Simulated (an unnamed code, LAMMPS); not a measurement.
## Charge trapping in glassy 85GeO2-15Al2O3 (mol %) (86 atoms)

Does an extra electron or hole in glassy 85GeO2-15Al2O3 (mol %) (86 atoms) stay spread out, or do the atoms trap it?

Method: Kohn-Sham DFT, LDA, PAW (set soft_1), plane waves, in the unnamed code.

### Step 1. The structure

The cell holds 86 atoms: 22 Ge, 8 Al and 56 O. Its edges and angles: a = 10.611 Å, b = 10.611 Å, c = 10.611 Å, α = 90.0°, β = 90.0°, γ = 90.0°. 86 atoms (22 Ge, 8 Al, 56 O) placed at random at 3.55 g/cm³, melted at 4000 K for 10 ps at fixed volume with the Morse and Coulomb pair potential with partial charges (Pedone, Malavasi, Menziani, Cormack and Segre, J. Phys. Chem. B 110, 11780 (2006)). Quenched from 4000 K to 300 K at 25 K/ps and fixed volume, held 10 ps at zero pressure, then minimised at fixed cell.

What the set-up can't give: The quench rate of 25 K/ps is orders of magnitude faster than experiment, which tends to freeze in extra defects. The network of bonds at the start is that of the classical potential that made the cell, and needn't be the one that DFT or experiment would give. Sampling is at Γ alone, for a cell whose shortest periodic width is 11 Å.

### Step 2. Single point at the start

A single point comes first, to see the forces before anything moves.

Input file input.yaml:

```yaml
crystal:
  lattice:
    - [10.61135, 0.0, 0.0]
    - [0.0, 10.61135, 0.0]
    - [0.0, 0.0, 10.61135]
  atoms:
    - { symbol: Ge, position: [0.69156, 0.32319, 0.40961] }
    - { symbol: Ge, position: [0.30409, 0.47016, 0.71458] }
    - { symbol: Ge, position: [0.82227, 0.5285, 0.08053] }
    - { symbol: Ge, position: [0.51128, 0.00944, 0.75289] }
    - { symbol: Ge, position: [0.02603, 0.97174, 0.25878] }
    - { symbol: Ge, position: [0.71373, 0.73376, 0.88639] }
    - { symbol: Ge, position: [0.97924, 0.3131, 0.96774] }
    - { symbol: Ge, position: [0.6714, 0.79343, 0.56889] }
    - { symbol: Ge, position: [0.81803, 0.05527, 0.47677] }
    - { symbol: Ge, position: [0.3916, 0.28126, 0.07275] }
    - { symbol: Ge, position: [0.05792, 0.51592, 0.29996] }
    - { symbol: Ge, position: [0.77127, 0.16102, 0.84096] }
    - { symbol: Ge, position: [0.81761, 0.53656, 0.57792] }
    - { symbol: Ge, position: [0.40338, 0.75558, 0.88691] }
    - { symbol: Ge, position: [0.03052, 0.5856, 0.81856] }
    - { symbol: Ge, position: [0.30227, 0.57017, 0.11121] }
    - { symbol: Ge, position: [0.03068, 0.96814, 0.69235] }
    - { symbol: Ge, position: [0.53347, 0.93523, 0.24748] }
    - { symbol: Ge, position: [0.11439, 0.75397, 0.47592] }
    - { symbol: Ge, position: [0.57799, 0.62167, 0.26242] }
    - { symbol: Ge, position: [0.2709, 0.17261, 0.6538] }
    - { symbol: Ge, position: [0.4059, 0.19488, 0.37805] }
    - { symbol: Al, position: [0.39937, 0.77438, 0.587] }
    - { symbol: Al, position: [0.70743, 0.2543, 0.10263] }
    - { symbol: Al, position: [0.32684, 0.99043, 0.01127] }
    - { symbol: Al, position: [0.15292, 0.23523, 0.2227] }
    - { symbol: Al, position: [0.03399, 0.87498, 0.96608] }
    - { symbol: Al, position: [0.59775, 0.42012, 0.78071] }
    - { symbol: Al, position: [0.52687, 0.52962, 0.52667] }
    - { symbol: Al, position: [0.78959, 0.97398, 0.08026] }
    - { symbol: O, position: [0.72345, 0.92546, 0.49469] }
    - { symbol: O, position: [0.55543, 0.70446, 0.90846] }
    - { symbol: O, position: [0.92185, 0.04384, 0.60089] }
    - { symbol: O, position: [0.68389, 0.29806, 0.81915] }
    - { symbol: O, position: [0.24207, 0.31894, 0.71099] }
    - { symbol: O, position: [0.0223, 0.72129, 0.90656] }
    - { symbol: O, position: [0.17931, 0.57988, 0.21108] }
    - { symbol: O, position: [0.71205, 0.77385, 0.72915] }
    - { symbol: O, position: [0.05684, 0.82667, 0.61215] }
    - { symbol: O, position: [0.31308, 0.41916, 0.04997] }
    - { symbol: O, position: [0.0648, 0.84482, 0.34952] }
    - { symbol: O, position: [0.9068, 0.0449, 0.34225] }
    - { symbol: O, position: [0.02097, 0.46198, 0.92589] }
    - { symbol: O, position: [0.0596, 0.60465, 0.43752] }
    - { symbol: O, position: [0.07227, 0.25164, 0.07925] }
    - { symbol: O, position: [0.7808, 0.67933, 0.51477] }
    - { symbol: O, position: [0.38005, 0.49552, 0.57214] }
    - { symbol: O, position: [0.34046, 0.25066, 0.23333] }
    - { symbol: O, position: [0.42916, 0.923, 0.87217] }
    - { symbol: O, position: [0.16902, 0.05244, 0.68781] }
    - { symbol: O, position: [0.601, 0.51483, 0.38384] }
    - { symbol: O, position: [0.29591, 0.1819, 0.49349] }
    - { symbol: O, position: [0.44661, 0.4532, 0.79936] }
    - { symbol: O, position: [0.27463, 0.77077, 0.49116] }
    - { symbol: O, position: [0.42534, 0.93156, 0.12648] }
    - { symbol: O, position: [0.65609, 0.49046, 0.64332] }
    - { symbol: O, position: [0.75345, 0.85029, 0.9859] }
    - { symbol: O, position: [0.81519, 0.42012, 0.46903] }
    - { symbol: O, position: [0.96898, 0.95622, 0.83951] }
    - { symbol: O, position: [0.09821, 0.35994, 0.30854] }
    - { symbol: O, position: [0.73517, 0.18914, 0.49575] }
    - { symbol: O, position: [0.92192, 0.22498, 0.84555] }
    - { symbol: O, position: [0.41807, 0.13131, 0.71155] }
    - { symbol: O, position: [0.14406, 0.07802, 0.25055] }
    - { symbol: O, position: [0.91892, 0.55361, 0.7006] }
    - { symbol: O, position: [0.67447, 0.99053, 0.19108] }
    - { symbol: O, position: [0.50464, 0.90426, 0.62983] }
    - { symbol: O, position: [0.55174, 0.28578, 0.06814] }
    - { symbol: O, position: [0.66255, 0.05308, 0.78661] }
    - { symbol: O, position: [0.93485, 0.54006, 0.19515] }
    - { symbol: O, position: [0.83051, 0.36562, 0.04413] }
    - { symbol: O, position: [0.17442, 0.55761, 0.75052] }
    - { symbol: O, position: [0.72107, 0.28348, 0.25702] }
    - { symbol: O, position: [0.36611, 0.72357, 0.73558] }
    - { symbol: O, position: [0.76902, 0.12638, 0.00703] }
    - { symbol: O, position: [0.52527, 0.29323, 0.4284] }
    - { symbol: O, position: [0.31563, 0.6795, 0.99486] }
    - { symbol: O, position: [0.69215, 0.58348, 0.15735] }
    - { symbol: O, position: [0.78782, 0.59691, 0.93428] }
    - { symbol: O, position: [0.95463, 0.93563, 0.11418] }
    - { symbol: O, position: [0.34384, 0.1489, 0.99894] }
    - { symbol: O, position: [0.56498, 0.78103, 0.29082] }
    - { symbol: O, position: [0.43625, 0.58049, 0.20041] }
    - { symbol: O, position: [0.47312, 0.05161, 0.34363] }
    - { symbol: O, position: [0.1861, 0.92381, 0.98665] }
    - { symbol: O, position: [0.53718, 0.69426, 0.5411] }
kpoints:
  mp_grid: { grid: [1, 1, 1] }
hamiltonian:
  xc: lda
  pseudopotentials: { kind: paw, paw: { folder: soft_1 }, xc_functional: pbe }
scf:
  occupations: { method: fixed }
output:
  forces: true
```

The run is started by

```console
> dft run input.yaml --threads 4 --pin off --max-ram 8192MiB --backend cpu --events-out ev --progress --plain --runs-dir out
```

Numbers of over 12 decimals in the logs are rounded to 6 here.

Log:

```text
Engine: dft, aarch64-unknown-linux-gnu
Pseudopotentials: kind: paw
Pseudopotential: Ge, paw, valence charge 14, recommended cutoff 420 eV (normal), soft_1/Ge.paw
Pseudopotential: Al, paw, valence charge 3, recommended cutoff 420 eV (normal), soft_1/Al.paw
Pseudopotential: O, paw, valence charge 6, recommended cutoff 420 eV (normal), soft_1/O.paw
[... 3 lines on functional and potentials left out ...]
Crystal: 86 atoms, lattice volume = 1194.846 Å³
Basis set: ecut = 420 eV, 23439 PW (Γ)
Bands: 420, of which v1, the nominal top of the filled ones, is band 334 counted from 1 (333 counted from 0)
Symmetry: 1 space group operations
Space group: P1 (ITA 1), of the structure as read, at distance tolerance 1.1e-4 Å
k-points: 1
[... 10 lines on functional and potentials left out ...]
Initial density: superposition of atomic densities (chi_scale 0.1, normalization cell, long waves kept (reshape's long-wave potential 0.24 eV rms))
Initial wavefunctions: pseudopotential atomic-orbital guess
Functional: x = slater, c = lda
SCF iter   1: F=—  HF=-127987.104644 eV  |F-HF|=—  |Δ(HF+E_count)|=         —  Δρ=1.03e-1  dr2=9.52e1  ethr=3.10e-3  ⟨swp⟩=5.0  Hψ=1299  notcnv=0  defer=82
preconditioner: auto → Resta (q_TF=auto, 2.476 Å⁻¹)  ε∞=2.6  [insulator: Δε(μ)=3.556 eV  Ē_g=21.641 eV  n_scr=304 (ndim 8)  ℏωp=27.8 eV  f_vac=0.105  ε∞_Penn≈2.6]
SCF iter   2: F=—  HF=-127959.437962 eV  |F-HF|=—  |Δ(HF+E_count)|=    2.77e1  Δρ=4.40e-2  dr2=1.11e1  ethr=3.10e-3  ⟨swp⟩=3.0  Hψ=779  notcnv=0  defer=84
SCF iter   3: F=—  HF=-127955.654105 eV  |F-HF|=—  |Δ(HF+E_count)|=    3.78e0  Δρ=1.66e-2  dr2=2.56e0  ethr=1.66e-3  ⟨swp⟩=3.0  Hψ=781  notcnv=0  defer=82
SCF iter   4: F=—  HF=-127954.772509 eV  |F-HF|=—  |Δ(HF+E_count)|=   8.82e-1  Δρ=3.99e-3  dr2=1.53e-1  ethr=3.83e-4  ⟨swp⟩=4.0  Hψ=679  notcnv=0  defer=84
SCF iter   5: F=—  HF=-127954.746840 eV  |F-HF|=—  |Δ(HF+E_count)|=   2.57e-2  Δρ=1.62e-3  dr2=2.39e-2  ethr=2.29e-5  ⟨swp⟩=3.0  Hψ=783  notcnv=0  defer=84
SCF iter   6: F=—  HF=-127954.764016 eV  |F-HF|=—  |Δ(HF+E_count)|=   1.72e-2  Δρ=1.07e-3  dr2=1.09e-2  ethr=3.59e-6  ⟨swp⟩=2.0  Hψ=677  notcnv=0  defer=84
SCF iter   7: F=—  HF=-127954.760702 eV  |F-HF|=—  |Δ(HF+E_count)|=   3.31e-3  Δρ=1.40e-4  dr2=3.43e-4  ethr=1.63e-6  ⟨swp⟩=2.0  Hψ=678  notcnv=0  defer=84
SCF iter   8: F=—  HF=-127954.761029 eV  |F-HF|=—  |Δ(HF+E_count)|=   3.27e-4  Δρ=9.47e-5  dr2=9.28e-5  ethr=5.14e-8  ⟨swp⟩=2.0  Hψ=616  notcnv=0  defer=80
SCF iter   9: F=—  HF=-127954.762449 eV  |F-HF|=—  |Δ(HF+E_count)|=   1.42e-3  Δρ=5.06e-5  dr2=2.62e-5  ethr=1.39e-8  ⟨swp⟩=2.0  Hψ=729  notcnv=0  defer=79
SCF iter  10: F=—  HF=-127954.762449 eV  |F-HF|=—  |Δ(HF+E_count)|=   9.03e-7  Δρ=9.19e-6  dr2=1.53e-6  ethr=3.92e-9  ⟨swp⟩=2.0  Hψ=669  notcnv=0  defer=79
SCF iter  11: F=—  HF=-127954.762450 eV  |F-HF|=—  |Δ(HF+E_count)|=   1.71e-6  Δρ=7.15e-6  dr2=5.56e-7  ethr=2.28e-10  ⟨swp⟩=2.0  Hψ=676  notcnv=0  defer=79
SCF iter  12: F=-127954.762450 eV  HF=-127954.762450 eV  |F-HF|=2.89e-8  |Δ(HF+E_count)|=   4.22e-8  Δρ=1.87e-6  dr2=4.92e-8  ethr=1.50e-11  ⟨swp⟩=4.0  Hψ=1498  notcnv=0
SCF 1 converged in 12 iterations: F = -127954.762450 eV  dr2 = 4.92e-8
  greatest PAW one-centre occupation: 0.999 electrons in one spin orbital (limit 2), on the Ge atom at site 7 (counted from 0), in its partial waves of l = 2
SCF converged after 12 iterations
Free energy (F): -127954.762450 eV
Harris-Foulkes:  -127954.762450 eV  (|F-HF|=2.89e-8)
Internal energy: -127954.762450 eV  (E = F + TS)
E sigma→0 (E₀):  -127954.762450 eV
Fermi energy:    3.660248 eV
--- Per-component energies (eV) ---
  E_band       = -6019.932342
  E_kinetic    = 11687.620917
  E_local      = -89266.330546  (includes V_loc(G=0)·N_el)
  E_nonlocal   = 8228.605467
  E_hartree    = 39717.488738
  E_xc         = -5744.587350
  E_vxc        = -6670.204632  (∫ρ·V_xc dr)
  E_paw        = -54881.129397  (= ΣΔE_a)
  E_vpaw       = -9434.656085  (= ΣTr[D̂ρ^β])
  E_aug_tail   = 0.045784  (compensation charges beyond the density's cutoff)
  E_ewald      = -37744.332581
  E_core_change = 47.856518  (= ΣΔE_core)
  E_smearing   = -0.000000  (= −TS)
  E_closure    = -0.000000  (closes the sum)
  Σ components = -127954.762450   (vs F -127954.762450, Δ=0.00e0)
--- Forces (eV/Å), atoms counted from 1 ---
  atom   1  Ge    -0.37105038    -0.71484842    -1.26712310
  atom   2  Ge     1.58324120    -0.27302016    -0.36357459
  atom   3  Ge    -0.05604346     0.56287831     0.70041626
  atom   4  Ge    -0.68287203    -0.81631892    -0.40583966
  atom   5  Ge     0.27316085     0.12913470     1.64918476
  atom   6  Ge    -1.20801109     1.17744828    -0.28183499
  atom   7  Ge    -0.15606831     0.35753150     0.80013860
  atom   8  Ge     0.36073635    -0.42234679     1.55500261
  atom   9  Ge     0.92380659    -0.71111538     0.02396845
  atom  10  Ge     1.49434027    -0.48388167     0.11058475
  atom  11  Ge     0.85809994    -0.64025494    -1.25647776
  atom  12  Ge    -1.02740932     0.98580809     0.37726027
  atom  13  Ge    -1.45663176     0.76512774     0.94636616
  atom  14  Ge     1.58677972    -0.22198545    -1.20397753
[...]
atom  85  O     -0.34421057    -0.43608078     0.07033216
  atom  86  O     -0.38557525     0.62607727    -0.50281194
  max |Σ_I F_I| component: 1.59e-4 eV/Å
```

Run time: 14 s. Hardware: 4 threads of Arm Neoverse V2, shared host; peak memory 1.4 GiB.

The r.m.s. force at the start is 0.70 eV/Å.

### Step 3. Relaxation

With the cell held, the atoms are moved downhill towards a nearby minimum.

Input file input.yaml:

```yaml
crystal:
  lattice:
    - [10.61135, 0.0, 0.0]
    - [0.0, 10.61135, 0.0]
    - [0.0, 0.0, 10.61135]
  atoms:
    [... the 86 atom lines of step 2 ...]
kpoints:
  mp_grid: { grid: [1, 1, 1] }
hamiltonian:
  xc: lda
  pseudopotentials: { kind: paw, paw: { folder: soft_1 }, xc_functional: pbe }
scf:
  occupations: { method: fixed }
output:
  forces: true
relax:
  f_tol: 0.05
  max_steps: 120
```

Log:

```text
[...]
Crystal: 86 atoms, lattice volume = 1194.846 Å³
Basis set: ecut = 420 eV, 23439 PW (Γ)
Bands: 420, of which v1, the nominal top of the filled ones, is band 334 counted from 1 (333 counted from 0)
Symmetry: 1 space group operations
[...]
k-points: 1
[...]
SCF iter   1: F=—  HF=-127987.104644 eV  |F-HF|=—  |Δ(HF+E_count)|=         —  Δρ=1.03e-1  dr2=9.52e1  ethr=3.10e-3  ⟨swp⟩=5.0  Hψ=1299  notcnv=0  defer=82
[...]
SCF iter   9: F=-127954.762435 eV  HF=-127954.762449 eV  |F-HF|=1.48e-5  |Δ(HF+E_count)|=   1.17e-5  Δρ=5.05e-5  dr2=2.62e-5  ethr=9.36e-9  ⟨swp⟩=4.0  Hψ=1258  notcnv=0
SCF 1 converged in 9 iterations: F = -127954.762435 eV  dr2 = 2.62e-5
[...]
relax step   1: F+E_penalty+E_count = -127954.76243462 eV  Δ(F+E_penalty+E_count) = +0.000e0 eV  max|allowed force component| = 2.100e0 eV/Å  Δτ_max = 0.0000 Å  (9 SCF iters, dr2 threshold 6.25e-5 eV, accepted)
[...]
relax step   2: F+E_penalty+E_count = -127957.08053127 eV  Δ(F+E_penalty+E_count) = -2.318e0 eV  max|allowed force component| = 1.558e0 eV/Å  Δτ_max = 0.1054 Å  (7 SCF iters, dr2 threshold 1.00e-4 eV, accepted)
[...]
relax step   3: F+E_penalty+E_count = -127958.90566719 eV  Δ(F+E_penalty+E_count) = -1.825e0 eV  max|allowed force component| = 3.912e-1 eV/Å  Δτ_max = 0.1951 Å  (7 SCF iters, dr2 threshold 1.00e-4 eV, accepted)
relax step   4: F+E_penalty+E_count = -127959.43443152 eV  Δ(F+E_penalty+E_count) = -5.288e-1 eV  max|allowed force component| = 3.512e-1 eV/Å  Δτ_max = 0.2000 Å  (8 SCF iters, dr2 threshold 9.65e-6 eV, accepted)
relax step   5: F+E_penalty+E_count = -127959.79908394 eV  Δ(F+E_penalty+E_count) = -3.647e-1 eV  max|allowed force component| = 2.607e-1 eV/Å  Δτ_max = 0.2000 Å  (8 SCF iters, dr2 threshold 7.78e-6 eV, accepted)
relax step   6: F+E_penalty+E_count = -127959.99380406 eV  Δ(F+E_penalty+E_count) = -1.947e-1 eV  max|allowed force component| = 4.140e-1 eV/Å  Δτ_max = 0.2000 Å  (7 SCF iters, dr2 threshold 3.75e-5 eV, accepted)
relax step   7: F+E_penalty+E_count = -127960.19851259 eV  Δ(F+E_penalty+E_count) = -2.047e-1 eV  max|allowed force component| = 2.747e-1 eV/Å  Δτ_max = 0.1952 Å  (6 SCF iters, dr2 threshold 9.44e-5 eV, accepted)
relax step   8: F+E_penalty+E_count = -127960.38846485 eV  Δ(F+E_penalty+E_count) = -1.900e-1 eV  max|allowed force component| = 2.486e-1 eV/Å  Δτ_max = 0.2000 Å  (7 SCF iters, dr2 threshold 3.32e-5 eV, accepted)
relax step   9: F+E_penalty+E_count = -127960.40975769 eV  Δ(F+E_penalty+E_count) = -2.129e-2 eV  max|allowed force component| = 6.246e-1 eV/Å  Δτ_max = 0.1910 Å  (7 SCF iters, dr2 threshold 2.72e-5 eV, accepted)
relax step  10: F+E_penalty+E_count = -127960.51325827 eV  Δ(F+E_penalty+E_count) = -1.035e-1 eV  max|allowed force component| = 1.769e-1 eV/Å  Δτ_max = 0.2000 Å  (7 SCF iters, dr2 threshold 1.00e-4 eV, accepted)
relax step  11: F+E_penalty+E_count = -127960.52738509 eV  Δ(F+E_penalty+E_count) = -1.413e-2 eV  max|allowed force component| = 3.625e-1 eV/Å  Δτ_max = 0.2000 Å  (9 SCF iters, dr2 threshold 2.51e-6 eV, accepted)
relax step  12: F+E_penalty+E_count = -127960.54917729 eV  Δ(F+E_penalty+E_count) = -2.179e-2 eV  max|allowed force component| = 1.668e-1 eV/Å  Δτ_max = 0.0707 Å  (6 SCF iters, dr2 threshold 1.05e-5 eV, accepted)
relax step  13: F+E_penalty+E_count = -127960.55344617 eV  Δ(F+E_penalty+E_count) = -4.269e-3 eV  max|allowed force component| = 3.162e-2 eV/Å  Δτ_max = 0.0511 Å  (6 SCF iters, dr2 threshold 5.89e-6 eV, accepted)
[...]
relax step  14: F+E_penalty+E_count = -127960.55344680 eV  Δ(F+E_penalty+E_count) = -6.222e-7 eV  max|allowed force component| = 3.171e-2 eV/Å  Δτ_max = 0.0000 Å  (4 SCF iters, accepted)
SCF converged after 4 iterations
Free energy (F): -127960.553447 eV
[...]
Internal energy: -127960.553447 eV  (E = F + TS)
E sigma→0 (E₀):  -127960.553447 eV
Fermi energy:    3.616629 eV
[...]
--- Forces (eV/Å), atoms counted from 1 ---
  atom   1  Ge     0.00632352    -0.01240049    -0.00541656
  atom   2  Ge     0.00347590     0.01057317     0.01490786
  atom   3  Ge    -0.01102029     0.00659555     0.00271796
  atom   4  Ge    -0.00428423    -0.00976656    -0.00313954
  atom   5  Ge    -0.01015661     0.00193805     0.00013020
  atom   6  Ge    -0.01705089    -0.01256196     0.01028572
  atom   7  Ge     0.00003537     0.00274308     0.00402049
  atom   8  Ge     0.00967607    -0.00014088     0.00652348
  atom   9  Ge    -0.00306276     0.00545079    -0.00554150
  atom  10  Ge     0.00962736    -0.00668947    -0.00784493
  atom  11  Ge    -0.00177664     0.00504625    -0.01240608
  atom  12  Ge    -0.00884637    -0.00329027     0.01701333
  atom  13  Ge    -0.01151205     0.00033227    -0.00204646
  atom  14  Ge    -0.00343760     0.00599416     0.00298452
[...]
atom  85  O     -0.00333206    -0.00256223     0.00031403
  atom  86  O      0.00078466     0.00690050     0.03171206
  max |Σ_I F_I| component: 1.56e-4 eV/Å
--- Relaxed structure (14 steps of the walk, 14 accepted, 0 SCFs on fresh bases) ---
  F+E_penalty+E_count = -127960.55344680 eV   max|allowed force component| = 3.171e-2 eV/Å
  atoms:
    - { symbol: Ge, position: [0.695149, 0.261860, 0.432920] }
    - { symbol: Ge, position: [0.287739, 0.469171, 0.705359] }
    - { symbol: Ge, position: [0.814101, 0.548451, 0.105406] }
    - { symbol: Ge, position: [0.509432, 0.025103, 0.760476] }
[...]
- { symbol: O, position: [0.553056, 0.706835, 0.563240] }
```

The job ended after 2.1 min (4 threads; peak memory 1.4 GiB; 7.8 min of CPU time).

The relaxation converged after 14 steps, 5.79 eV below its start, with a largest force component of 0.032 eV/Å.

[end of part 1 of 4]

[Logs are printed without paths, hosts, clocks, repeated set-up lines and the standing remarks that a program may print on its own settings, such as how far it seeks lower states.]

[Hosts, paths, dates, database ids (printed as entryN), source tags and the programs' standing remarks are cut or masked in the printed files.]
